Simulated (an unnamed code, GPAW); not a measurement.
# SrHg2N2 (model structure): what the settings do to the optical spectrum, part 2 of 2

Aim: to see which settings the spectrum of SrHg2N2 (model structure) depends on. The structure is a model built here, which may or may not match a known phase. It was built so: All Cd replaced by Hg and P replaced by N in the P-3m1 structure of SrCd2P2. The cell is first relaxed with the unnamed code.

GPAW 26.7.0; DFT, RPBE, plane-wave PAW (GPAW data sets), scalar-relativistic, RPA, optical limit.

So far. Step 3 (Ground state): There are states at the Fermi level within the smearing, so the occupations stay smeared and the carriers get a Drude term.

## 8. Coarser mesh, 6×6×4

A change of the response mesh tests the sum over the zone.

This step: DFT, RPBE, plane-wave PAW (GPAW data sets), scalar-relativistic, bands at fixed density (GPAW 26.7.0).

Input file nscf.py:

```python
from ase.dft.bandgap import bandgap
from gpaw import GPAW, FermiDirac

calc = GPAW('gs.gpw').fixed_density(kpts={'size': (6, 6, 4), 'gamma': True}, nbands=66, convergence={'bands': 60},
                                    occupations=FermiDirac(0.05), txt='nscf.txt')
print('gap (eV)', bandgap(calc, output=None)[0])
print('direct gap (eV)', bandgap(calc, direct=True, output=None)[0])
print('top band over the Fermi level (eV)', min(calc.get_eigenvalues(kpt=k)[59] for k in range(len(calc.get_ibz_k_points()))) - calc.get_fermi_level())
calc.write('full.gpw', mode='all')
```

The run is started by

```bash
> OMP_NUM_THREADS=1 python nscf.py
```

Numbers of over 12 decimals in the logs are rounded to 6 here.

Log:

```text
Diagonalizing LCAO Hamiltonian
Converting LCAO to pw mode
convergence criteria:
- Maximum integral of absolute [eigenst]ate change: 4e-08 eV^2 / valence electron
maximum number of iterations: 150

SCF iterations
|iter     |      energy | eigst |  dens |
|iter:   1||             | +3.00 |       |
|iter:   2||             | +1.73 |       |
|iter:   3||             | +0.54 |       |
[...]
|iter:  11||             | -6.30 |       |
|iter:  12||             | -6.92 |       |
|iter:  13||             | -7.44c|       |
SCF steps: 13
  __  _  _
 | _ |_)|_||  |
 |__||  | ||/\| - 26.7.0

Versions:
  Python: 3.12.14
  ASE:    3.29.0
  Numpy:  2.5.5
  Scipy:  1.18.1
  Libxc:  7.0.0

Input parameters:
  mode=PW(ecut=500.0),
  convergence={'bands': 60},
  gpts=array([21, 21, 40]),
  kpts=MonkhorstPack(size=(6, 6, 4), gamma=True),
  maxiter=150,
  nbands=66,
  occupations=Occupations(name='fermi-dirac', width=0.05, fixmagmom=False),
  parallel={},
  xc=XC(name='RPBE')

--- standard output ---
gap (eV) 0.0
direct gap (eV) 0.0
top band over the Fermi level (eV) 22.467191
```

## 9. Dielectric function on the coarser mesh, 6×6×4

The spectrum is a sum over the zone, so the mesh is the first thing to converge.

This step: DFT, RPBE, plane-wave PAW (GPAW data sets), scalar-relativistic, RPA, optical limit (GPAW 26.7.0).

Input file df.py:

```python
from gpaw.response.df import DielectricFunction

df = DielectricFunction('full.gpw', frequencies={'type': 'nonlinear', 'domega0': 0.03, 'omega2': 8},
                        ecut=50,
                        eta=0.1,
                        nbands=60,
                        rate=0.1,
                        txt='df.txt')
for direction in ['x']:
    df.get_dielectric_function(xc='RPA', direction=direction, filename=f'df_{direction}.csv')
```

The run is started by

```bash
> OMP_NUM_THREADS=1 python df.py
```

Log:

```text
Using integrator: PointIntegrator
NonLinearFrequencyDescriptor(from 0.000 to 88.070 eV, 529 points)
Nonperiodic BCs:  [False False False]
Using integrator: PointIntegrator
NonLinearFrequencyDescriptor(from 0.000 to 88.070 eV, 529 points)
Nonperiodic BCs:  [False False False]
Using integrator: PointIntegrator

Calculating chi0 body with:
    Ground state adapter containing:
    Number of spins: 1
    Number of kpoints: 144
    Number of irreducible kpoints: 24
    Number of completely occupied states: 24
    Number of partially occupied states: 29

[...]
Integral kind: spectral function wings

Calculating drude chi0 with:
    Number of frequency points:529
    Plasma frequency decay rate: 0.1 eV

    Ground state adapter containing:
    Number of spins: 1
    Number of kpoints: 144
    Number of irreducible kpoints: 24
    Number of completely occupied states: 24
    Number of partially occupied states: 29

Symmetries of q_c:
    Direct symmetries (Uq -> q): 12
    Indirect symmetries (TUq -> q): 0
In total 12 allowed symmetries.

24 groups of equivalent kpoints. 83.333333% reduction.

Integral kind: intraband
Plasma frequency:
[[0.29-0.j 0.  -0.j 0.  +0.j]
 [0.  -0.j 0.29-0.j 0.  +0.j]
 [0.  +0.j 0.  +0.j 0.28+0.j]]
```

This step gave:

* centre of weight of the strongest loss peak in the window: 14.50 eV

The sum runs over mesh points 0.31 Å⁻¹ apart with no interpolation, so peaks are partly noise of the mesh, and the Drude plasma energy, a sum over the Fermi surface, isn't converged.

The Im ε has structure finer than the step of the table below, so its rows give means over 1 eV, whole bins alone (the curve runs from 0.305 to 19.9 eV). Peaks (eV: height): base run 0.7: 13.7, 1.1: 10.9, 2.2: 9.86, 4.4: 10.6; dielectric function on the coarser mesh, 6×6×4 0.4: 30.5, 1.9: 16.2, 4.8: 10.1.

The runs together. Im ε against photon energy; means over each step:

| photon energy (eV) | base run | dielectric function on the coarser mesh, 6×6×4 |
| --- | --- | --- |
| 1 | 10.7 | 12.3 |
| 2 | 8.51 | 10.1 |
| 3 | 5.22 | 4.47 |
| 4 | 7.95 | 8.31 |
| 5 | 7.44 | 7.53 |
| 6 | 4.17 | 4.29 |
| 7 | 3.88 | 3.89 |
| 8 | 3.34 | 3.28 |
| 9 | 2.59 | 2.69 |
| 10 | 1.86 | 1.76 |
| 11 | 1.90 | 1.95 |
| 12 | 1.31 | 1.36 |
| 13 | 0.941 | 0.918 |
| 14 | 0.749 | 0.736 |
| 15 | 0.602 | 0.622 |
| 16 | 0.538 | 0.527 |
| 17 | 0.600 | 0.596 |
| 18 | 0.567 | 0.574 |
| 19 | 0.671 | 0.647 |

The centre of weight of the strongest loss peak stays at 14.5 eV.

## 10. Summary of results

```json
{"centre of weight of the strongest loss peak in the window, first axis": "14.5 eV"}
```

**Reading.** The centre of weight of the loss peak changes by under 1 % in “dielectric function on the coarser mesh, 6×6×4”. The carriers' damping of 0.1 eV is typed, not computed; it shapes the response at the lowest energies. Spin-orbit coupling is left out although heavy atoms are present. The cell grew by 15 % in the relaxation, which can come from the guessed start or, where layers or molecules are weakly bound, from the missing dispersion term; a larger cell lowers ε. In this version of GPAW the matrix elements of the optical limit are incomplete, which can lower ε − 1 by up to a tenth where first-row anions or d states rule, and shift it by more in d metals. GPAW's carrier term has the form −ωp²/(ω + i·rate)², which damps like twice the rate and fails at low energy, so the curves leave the lowest energies out. In the base run the sum runs over mesh points 0.19 Å⁻¹ apart with no interpolation, so peaks are partly noise of the mesh, and the Drude plasma energy, a sum over the Fermi surface, isn't converged.

[Machine, clock and banner lines and Python warnings are left out of the logs.]

[Logs are printed without paths, hosts, clocks, repeated set-up lines and the standing remarks that a program may print on its own settings, such as how far it seeks lower states.]

[Hosts, paths, dates, database ids (printed as entryN), source tags and the programs' standing remarks are cut or masked in the printed files.]
